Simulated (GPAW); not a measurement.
# Sc: what the settings do to the optical spectrum

Settings are changed, step by step, from a base run on Sc.

Program: GPAW 26.7.0. Level of theory: DFT, PBE, plane-wave PAW (GPAW data sets), scalar-relativistic, RPA, optical limit. Results are calculated unless marked as measured.

### Step 1. The structure

Symmetry: P6_3/mmc, No. 194, hexagonal system. The conventional cell has a = 3.309 Å, b = 3.309 Å, c = 5.273 Å, α = 90.00°, β = 90.00°, γ = 120.00°. Nearest to Sc lie 12 Sc at 3.26 to 3.31 Å.

Structure file:

```cif
data_structure
_symmetry_space_group_name_H-M 'P 1'
_symmetry_Int_Tables_number 1
_cell_length_a 3.3090
_cell_length_b 3.3090
_cell_length_c 5.2733
_cell_angle_alpha 90.000
_cell_angle_beta 90.000
_cell_angle_gamma 120.000
_cell_volume 50.00
loop_
_atom_site_label
_atom_site_type_symbol
_atom_site_fract_x
_atom_site_fract_y
_atom_site_fract_z
_atom_site_occupancy
Sc1 Sc 0.66667 0.33333 0.75000 1
Sc2 Sc 0.33333 0.66667 0.25000 1
```

### Step 2. Ground state

The self-consistent density comes first; it also tells whether there is a gap, which decides the occupations and the need for a Drude term.

This step: DFT, PBE, plane-wave PAW (GPAW data sets), scalar-relativistic, ground state (GPAW 26.7.0).

gs.py reads:

```python
from ase import Atoms
from ase.dft.bandgap import bandgap
from gpaw import GPAW, PW, FermiDirac

atoms = Atoms(['Sc', 'Sc'],
              cell=[[3.308999999987, 0.000000000000, 0.000000000000],
                    [-1.654499999993, 2.865678061111, 0.000000000000],
                    [0.000000000000, 0.000000000000, 5.273300000000]],
              scaled_positions=[[0.666666666667, 0.333333333333, 0.750000000000],
                                [0.333333333333, 0.666666666667, 0.250000000000]],
              pbc=[True, True, True])
atoms.calc = GPAW(mode=PW(400), xc='PBE', kpts={'size': (9, 9, 4), 'gamma': True},
                  occupations=FermiDirac(0.05), maxiter=150, txt='gs.txt')
print('energy (eV)', atoms.get_potential_energy())
print('Fermi level (eV)', atoms.calc.get_fermi_level())
print('valence electrons', atoms.calc.get_number_of_electrons())
print('gap (eV)', bandgap(atoms.calc, output=None)[0])
print('direct gap (eV)', bandgap(atoms.calc, direct=True, output=None)[0])
atoms.calc.write('gs.gpw')
```

The run is started by

```
> OMP_NUM_THREADS=1 python gs.py
```

Numbers of over 12 decimals in the logs are rounded to 6 here.

Log:

```text
__  _  _
 | _ |_)|_||  |
 |__||  | ||/\| - 26.7.0

Versions:
  Python: 3.12.14
  ASE:    3.29.0
  Numpy:  2.5.5
  Scipy:  1.18.1
  Libxc:  7.0.0

Input parameters:
  mode=PW(ecut=400.0),
  kpts=MonkhorstPack(size=(9, 9, 4), gamma=True),
  maxiter=150,
  occupations=Occupations(name='fermi-dirac', width=0.05, fixmagmom=False),
  xc=XC(name='PBE')

Diagonalizing LCAO Hamiltonian
Converting LCAO to pw mode

           Sc

[...]
| band index |      eig [eV] | occ [0-2] |
|          0 |       -43.935 |     2.000 |
|        ... |               |           |
|          2 |       -22.734 |     2.000 |
|          3 |       -22.419 |     2.000 |
[...]
|         16 |         7.911 |     0.000 |
|         17 |         7.911 |     0.000 |

No gap
No difference between direct/indirect transitions

--- standard output ---
energy (eV) -9.325995
Fermi level (eV) 5.534497
valence electrons 22.0
gap (eV) 0.0
direct gap (eV) 0.0
[key lines of the parts left out:]
Converged in 11 steps
Free energy:      -9.340958
dipole moment: (0.000000, 0.000000, 0.000001)  # |e|*Ang
```

Run time: 13 s. Hardware: 1 thread of Arm Neoverse V1, shared host; peak memory 0.14 GiB.

Read-outs, printed or worked out from the files:

* energy: -9.326 eV
* Fermi energy: 5.534 eV
* electrons: 22

There are states at the Fermi level within the smearing, so the occupations stay smeared and the carriers get a Drude term.

### Step 3. Bands for the response

At the fixed density, many empty bands are solved on the mesh of the response, since the spectrum sums over them.

This step: DFT, PBE, plane-wave PAW (GPAW data sets), scalar-relativistic, bands at fixed density (GPAW 26.7.0).

nscf.py reads:

```python
from ase.dft.bandgap import bandgap
from gpaw import GPAW, FermiDirac

calc = GPAW('gs.gpw').fixed_density(kpts={'size': (18, 18, 10), 'gamma': True}, nbands=43, convergence={'bands': 37},
                                    occupations=FermiDirac(0.05), txt='nscf.txt')
print('gap (eV)', bandgap(calc, output=None)[0])
print('direct gap (eV)', bandgap(calc, direct=True, output=None)[0])
print('top band over the Fermi level (eV)', min(calc.get_eigenvalues(kpt=k)[36] for k in range(len(calc.get_ibz_k_points()))) - calc.get_fermi_level())
calc.write('full.gpw', mode='all')
```

The run is started by

```
> OMP_NUM_THREADS=1 python nscf.py
```

Log:

```text
Diagonalizing LCAO Hamiltonian
Converting LCAO to pw mode
convergence criteria:
- Maximum integral of absolute [eigenst]ate change: 4e-08 eV^2 / valence electron
maximum number of iterations: 150

SCF iterations
|iter     |      energy | eigst |  dens |
|iter:   1||             | +3.35 |       |
|iter:   2||             | +2.40 |       |
|iter:   3||             | +1.74 |       |
[...]
|iter:  22||             | -6.98 |       |
|iter:  23||             | -7.32 |       |
|iter:  24||             | -7.56c|       |
SCF steps: 24
  __  _  _
 | _ |_)|_||  |
 |__||  | ||/\| - 26.7.0

Versions:
  Python: 3.12.14
  ASE:    3.29.0
  Numpy:  2.5.5
  Scipy:  1.18.1
  Libxc:  7.0.0

Input parameters:
  mode=PW(ecut=400.0),
  convergence={'bands': 37},
  gpts=array([16, 16, 25]),
  kpts=MonkhorstPack(size=(18, 18, 10), gamma=True),
  maxiter=150,
  nbands=43,
  occupations=Occupations(name='fermi-dirac', width=0.05, fixmagmom=False),
  parallel={},
  xc=XC(name='PBE')

--- standard output ---
gap (eV) 0.0
direct gap (eV) 0.0
top band over the Fermi level (eV) 22.040680
```

It took 6.9 min on 1 thread; peak memory 0.4 GiB.

### Step 4. Dielectric function, RPA

Transitions between filled and empty bands, summed over the zone, give the optical response, so mesh, band count and broadening shape it.

The induced potential is part of this response.

This step: DFT, PBE, plane-wave PAW (GPAW data sets), scalar-relativistic, RPA, optical limit (GPAW 26.7.0).

df.py reads:

```python
from gpaw.response.df import DielectricFunction

df = DielectricFunction('full.gpw', frequencies={'type': 'nonlinear', 'domega0': 0.03, 'omega2': 8},
                        ecut=30,
                        eta=0.15,
                        nbands=37,
                        rate=0.05,
                        txt='df.txt')
for direction in ['x', 'z']:
    df.get_dielectric_function(xc='RPA', direction=direction, filename=f'df_{direction}.csv')
```

The run is started by

```
> OMP_NUM_THREADS=1 python df.py
```

Log:

```text
Using integrator: PointIntegrator
NonLinearFrequencyDescriptor(from 0.000 to 78.754 eV, 518 points)
Nonperiodic BCs:  [False False False]
Using integrator: PointIntegrator
NonLinearFrequencyDescriptor(from 0.000 to 78.754 eV, 518 points)
Nonperiodic BCs:  [False False False]
Using integrator: PointIntegrator

Calculating chi0 body with:
    Ground state adapter containing:
    Number of spins: 1
    Number of kpoints: 3240
    Number of irreducible kpoints: 330
    Number of completely occupied states: 8
    Number of partially occupied states: 14

[...]
Integral kind: spectral function wings

Calculating drude chi0 with:
    Number of frequency points:518
    Plasma frequency decay rate: 0.05 eV

    Ground state adapter containing:
    Number of spins: 1
    Number of kpoints: 3240
    Number of irreducible kpoints: 330
    Number of completely occupied states: 8
    Number of partially occupied states: 14

Symmetries of q_c:
    Direct symmetries (Uq -> q): 12
    Indirect symmetries (TUq -> q): 0
In total 12 allowed symmetries.

330 groups of equivalent kpoints. 89.814815% reduction.

Integral kind: intraband
Plasma frequency:
[[2.72+0.j 0.  -0.j 0.  +0.j]
 [0.  -0.j 2.72+0.j 0.  -0.j]
 [0.  +0.j 0.  +0.j 4.35+0.j]]
```

Wall time 43 s (1 thread); peak memory 0.22 GiB.

Numbers from this step:

* main peak of the optical conductivity above 1 eV, first axis: 5.935 eV

The Im ε has structure finer than the step of the table below, so its rows give means over 0.5 eV, whole bins alone (the curve runs from 0.305 to 15.0 eV). Peaks (eV: height): E ∥ x 5.92: 7.92; E ∥ z 1.73: 21.9, 5.82: 5.96.

Im ε against photon energy; means over each step:

```csv
photon energy (eV),E ∥ x,E ∥ z
1.0,23.7,14.0
1.5,22.7,20.1
2.0,17.6,20.7
2.5,11.1,14.6
3.0,7.54,8.24
3.5,6.54,6.87
4.0,6.06,5.66
4.5,3.44,3.32
5.0,2.76,2.57
5.5,4.23,3.96
6.0,6.60,4.89
6.5,2.93,2.60
7.0,3.06,3.30
7.5,3.32,2.99
8.0,2.53,2.99
8.5,1.78,1.76
9.0,1.27,1.25
9.5,0.927,0.681
10.0,0.760,0.433
10.5,0.652,0.471
11.0,0.532,0.390
11.5,0.456,0.346
12.0,0.378,0.335
12.5,0.325,0.316
13.0,0.282,0.235
13.5,0.260,0.305
14.0,0.217,0.259
14.5,0.201,0.192
```

### Step 5. Carrier damping, 0.4 eV

The carriers' scattering rate is a typed number in the Drude term.

Edit df.py of step 4 so:

```diff
@@ -6,5 +6,5 @@
                         nbands=37,
-                        rate=0.05,
+                        rate=0.4,
                         txt='df.txt')
-for direction in ['x', 'z']:
+for direction in ['x']:
     df.get_dielectric_function(xc='RPA', direction=direction, filename=f'df_{direction}.csv')
```

The run is started by

```
> OMP_NUM_THREADS=1 python df.py
```

Log:

```text
Using integrator: PointIntegrator
NonLinearFrequencyDescriptor(from 0.000 to 78.754 eV, 518 points)
Nonperiodic BCs:  [False False False]
Using integrator: PointIntegrator
NonLinearFrequencyDescriptor(from 0.000 to 78.754 eV, 518 points)
Nonperiodic BCs:  [False False False]
Using integrator: PointIntegrator

Calculating chi0 body with:
    Ground state adapter containing:
    Number of spins: 1
    Number of kpoints: 3240
    Number of irreducible kpoints: 330
    Number of completely occupied states: 8
    Number of partially occupied states: 14

[...]
Integral kind: spectral function wings

Calculating drude chi0 with:
    Number of frequency points:518
    Plasma frequency decay rate: 0.4 eV

    Ground state adapter containing:
    Number of spins: 1
    Number of kpoints: 3240
    Number of irreducible kpoints: 330
    Number of completely occupied states: 8
    Number of partially occupied states: 14

Symmetries of q_c:
    Direct symmetries (Uq -> q): 12
    Indirect symmetries (TUq -> q): 0
In total 12 allowed symmetries.

330 groups of equivalent kpoints. 89.814815% reduction.

Integral kind: intraband
Plasma frequency:
[[2.72+0.j 0.  -0.j 0.  +0.j]
 [0.  -0.j 2.72+0.j 0.  -0.j]
 [0.  +0.j 0.  +0.j 4.35+0.j]]
```

Wall time 44 s (1 thread); peak memory 0.22 GiB.

The runs together. The Im ε by photon energy; read off at these points:

```csv
photon energy (eV),base run,"carrier damping, 0.4 eV"
0.50,25.9,-
1.00,24.1,-
1.50,22.5,23.8
2.00,17.6,18.2
2.50,11.0,11.3
3.00,7.18,7.36
3.50,6.34,6.46
4.00,6.29,6.37
4.50,3.34,3.40
5.00,2.67,2.71
5.50,4.04,4.07
5.92,7.92,7.94
6.00,7.48,7.51
6.50,2.76,2.78
7.00,3.16,3.17
7.50,3.36,3.37
8.00,2.51,2.52
8.50,1.73,1.73
9.00,1.28,1.29
9.50,0.927,0.933
10.00,0.761,0.767
10.50,0.653,0.658
11.00,0.518,0.522
11.50,0.452,0.456
12.00,0.376,0.379
12.50,0.325,0.327
13.00,0.277,0.280
13.50,0.262,0.264
14.00,0.209,0.211
14.50,0.204,0.206
```

The conductivity's main peak above 1 eV stays at 5.94 eV, at about the same cost with the bands' step included (this step alone took 44 s, against 43 s). The two runs hold different numbers of directions, so their times don't compare closely.

### Step 6. Local-field cutoff, 100 eV

The size of the dielectric matrix is changed.

df.py reads:

```python
from gpaw.response.df import DielectricFunction

df = DielectricFunction('full.gpw', frequencies={'type': 'nonlinear', 'domega0': 0.03, 'omega2': 8},
                        ecut=100,
                        eta=0.15,
                        nbands=37,
                        rate=0.05,
                        txt='df.txt')
for direction in ['z']:
    df.get_dielectric_function(xc='RPA', direction=direction, filename=f'df_{direction}.csv')
```

The run is started by

```
> OMP_NUM_THREADS=1 python df.py
```

Log:

```text
Using integrator: PointIntegrator
NonLinearFrequencyDescriptor(from 0.000 to 78.754 eV, 518 points)
Nonperiodic BCs:  [False False False]
Using integrator: PointIntegrator
NonLinearFrequencyDescriptor(from 0.000 to 78.754 eV, 518 points)
Nonperiodic BCs:  [False False False]
Using integrator: PointIntegrator

Calculating chi0 body with:
    Ground state adapter containing:
    Number of spins: 1
    Number of kpoints: 3240
    Number of irreducible kpoints: 330
    Number of completely occupied states: 8
    Number of partially occupied states: 14

[...]
Integral kind: spectral function wings

Calculating drude chi0 with:
    Number of frequency points:518
    Plasma frequency decay rate: 0.05 eV

    Ground state adapter containing:
    Number of spins: 1
    Number of kpoints: 3240
    Number of irreducible kpoints: 330
    Number of completely occupied states: 8
    Number of partially occupied states: 14

Symmetries of q_c:
    Direct symmetries (Uq -> q): 12
    Indirect symmetries (TUq -> q): 0
In total 12 allowed symmetries.

330 groups of equivalent kpoints. 89.814815% reduction.

Integral kind: intraband
Plasma frequency:
[[2.72+0.j 0.  -0.j 0.  +0.j]
 [0.  -0.j 2.72+0.j 0.  -0.j]
 [0.  +0.j 0.  +0.j 4.35+0.j]]
```

The job ended after 48 s (1 thread; peak memory 0.5 GiB).

This step gave:

```
main peak of the conductivity above 1 eV, E along z : 2.161 eV
```

The Im ε has structure finer than the step of the table below, so its rows give means over 0.5 eV, whole bins alone (the curve runs from 0.305 to 15.0 eV). Peaks (eV: height): base run 1.73: 21.9, 5.82: 5.96; local-field cutoff, 100 eV 1.70: 20.9, 5.87: 5.60.

The runs together. Table of Im ε by photon energy; means over each step:

```csv
photon energy (eV),base run,"local-field cutoff, 100 eV"
1.0,14.0,13.8
1.5,20.1,19.5
2.0,20.7,19.5
2.5,14.6,14.1
3.0,8.24,7.98
3.5,6.87,6.52
4.0,5.66,5.40
4.5,3.32,3.17
5.0,2.57,2.36
5.5,3.96,3.52
6.0,4.89,4.73
6.5,2.60,2.55
7.0,3.30,3.17
7.5,2.99,2.93
8.0,2.99,2.99
8.5,1.76,1.81
9.0,1.25,1.29
9.5,0.681,0.706
10.0,0.433,0.434
10.5,0.471,0.465
11.0,0.390,0.383
11.5,0.346,0.335
12.0,0.335,0.321
12.5,0.316,0.304
13.0,0.235,0.224
13.5,0.305,0.286
14.0,0.259,0.249
14.5,0.192,0.184
```

### Step 7. Coarser mesh, 10×10×4

A change of the response mesh tests the sum over the zone.

This step: DFT, PBE, plane-wave PAW (GPAW data sets), scalar-relativistic, bands at fixed density (GPAW 26.7.0).

Edit nscf.py of step 3 so:

```diff
@@ -3,3 +3,3 @@
 
-calc = GPAW('gs.gpw').fixed_density(kpts={'size': (18, 18, 10), 'gamma': True}, nbands=43, convergence={'bands': 37},
+calc = GPAW('gs.gpw').fixed_density(kpts={'size': (10, 10, 4), 'gamma': True}, nbands=43, convergence={'bands': 37},
                                     occupations=FermiDirac(0.05), txt='nscf.txt')
```

The run is started by

```
> OMP_NUM_THREADS=1 python nscf.py
```

Log:

```text
Diagonalizing LCAO Hamiltonian
Converting LCAO to pw mode
convergence criteria:
- Maximum integral of absolute [eigenst]ate change: 4e-08 eV^2 / valence electron
maximum number of iterations: 150

SCF iterations
|iter     |      energy | eigst |  dens |
|iter:   1||             | +3.35 |       |
|iter:   2||             | +2.40 |       |
|iter:   3||             | +1.76 |       |
[...]
|iter:  23||             | -7.07 |       |
|iter:  24||             | -7.29 |       |
|iter:  25||             | -7.46c|       |
SCF steps: 25
  __  _  _
 | _ |_)|_||  |
 |__||  | ||/\| - 26.7.0

Versions:
  Python: 3.12.14
  ASE:    3.29.0
  Numpy:  2.5.5
  Scipy:  1.18.1
  Libxc:  7.0.0

Input parameters:
  mode=PW(ecut=400.0),
  convergence={'bands': 37},
  gpts=array([16, 16, 25]),
  kpts=MonkhorstPack(size=(10, 10, 4), gamma=True),
  maxiter=150,
  nbands=43,
  occupations=Occupations(name='fermi-dirac', width=0.05, fixmagmom=False),
  parallel={},
  xc=XC(name='PBE')

--- standard output ---
gap (eV) 0.0
direct gap (eV) 0.0
top band over the Fermi level (eV) 22.315934
```

The job ended after 63 s (1 thread; peak memory 0.17 GiB).

### Step 8. Dielectric function on the coarser mesh, 10×10×4

The spectrum is a sum over the zone, so the mesh is the first thing to converge.

This step: DFT, PBE, plane-wave PAW (GPAW data sets), scalar-relativistic, RPA, optical limit (GPAW 26.7.0).

df.py reads:

```python
from gpaw.response.df import DielectricFunction

df = DielectricFunction('full.gpw', frequencies={'type': 'nonlinear', 'domega0': 0.03, 'omega2': 8},
                        ecut=30,
                        eta=0.15,
                        nbands=37,
                        rate=0.05,
                        txt='df.txt')
for direction in ['x']:
    df.get_dielectric_function(xc='RPA', direction=direction, filename=f'df_{direction}.csv')
```

The run is started by

```
> OMP_NUM_THREADS=1 python df.py
```

Log:

```text
Using integrator: PointIntegrator
NonLinearFrequencyDescriptor(from 0.000 to 78.754 eV, 518 points)
Nonperiodic BCs:  [False False False]
Using integrator: PointIntegrator
NonLinearFrequencyDescriptor(from 0.000 to 78.754 eV, 518 points)
Nonperiodic BCs:  [False False False]
Using integrator: PointIntegrator

Calculating chi0 body with:
    Ground state adapter containing:
    Number of spins: 1
    Number of kpoints: 400
    Number of irreducible kpoints: 50
    Number of completely occupied states: 8
    Number of partially occupied states: 14

[...]
Integral kind: spectral function wings

Calculating drude chi0 with:
    Number of frequency points:518
    Plasma frequency decay rate: 0.05 eV

    Ground state adapter containing:
    Number of spins: 1
    Number of kpoints: 400
    Number of irreducible kpoints: 50
    Number of completely occupied states: 8
    Number of partially occupied states: 14

Symmetries of q_c:
    Direct symmetries (Uq -> q): 12
    Indirect symmetries (TUq -> q): 0
In total 12 allowed symmetries.

50 groups of equivalent kpoints. 87.5% reduction.

Integral kind: intraband
Plasma frequency:
[[2.71-0.j 0.  +0.j 0.  +0.j]
 [0.  +0.j 2.71-0.j 0.  +0.j]
 [0.  +0.j 0.  +0.j 3.45+0.j]]
```

Wall time 7.8 s (1 thread); peak memory 0.19 GiB.

Read-outs, printed or worked out from the files:

| Item | Value |
| --- | --- |
| centre of weight of the strongest loss peak in the window | 12.91 eV |

The sum runs over mesh points 0.30 Å⁻¹ apart with no interpolation, so peaks are partly noise of the mesh, and the Drude plasma energy, a sum over the Fermi surface, isn't converged.

The Im ε has structure finer than the step of the table below, so its rows give means over 0.5 eV, whole bins alone (the curve runs from 0.305 to 15.0 eV). Peaks (eV: height): base run 5.92: 7.92; dielectric function on the coarser mesh, 10×10×4 1.14: 27.2, 5.92: 8.14.

The runs together. Table of Im ε by photon energy; means over each step:

```csv
photon energy (eV),base run,"dielectric function on the coarser mesh, 10×10×4"
1.0,23.7,24.0
1.5,22.7,22.8
2.0,17.6,18.0
2.5,11.1,10.5
3.0,7.54,7.66
3.5,6.54,7.08
4.0,6.06,5.82
4.5,3.44,3.52
5.0,2.76,2.63
5.5,4.23,4.25
6.0,6.60,6.67
6.5,2.93,2.96
7.0,3.06,3.03
7.5,3.32,3.27
8.0,2.53,2.65
8.5,1.78,1.72
9.0,1.27,1.22
9.5,0.927,1.01
10.0,0.760,0.792
10.5,0.652,0.597
11.0,0.532,0.561
11.5,0.456,0.476
12.0,0.378,0.376
12.5,0.325,0.285
13.0,0.282,0.315
13.5,0.260,0.251
14.0,0.217,0.226
14.5,0.201,0.209
```

### Step 9. Outcome

- main peak of the optical conductivity above 1 eV, first axis: 5.94 eV

In words: The conductivity's main peak above 1 eV changes by under 1 % in “carrier damping, 0.4 eV”. The carriers' damping of 0.05 eV is typed, not computed; it shapes the response at the lowest energies. The sum runs over mesh points, so small or evenly spaced maxima can still be ripples of the mesh. In this version of GPAW the matrix elements of the optical limit are incomplete, which can lower ε − 1 by up to a tenth where first-row anions or d states rule, and shift it by more in d metals. GPAW's carrier term has the form −ωp²/(ω + i·rate)², which damps like twice the rate and fails at low energy, so the curves leave the lowest energies out.

[Machine, clock and banner lines and Python warnings are left out of the logs.]

[Logs are printed without paths, hosts, clocks, repeated set-up lines and the standing remarks that a program may print on its own settings, such as how far it seeks lower states.]

[Hosts, paths, dates, database ids (printed as entryN), source tags and the programs' standing remarks are cut or masked in the printed files.]
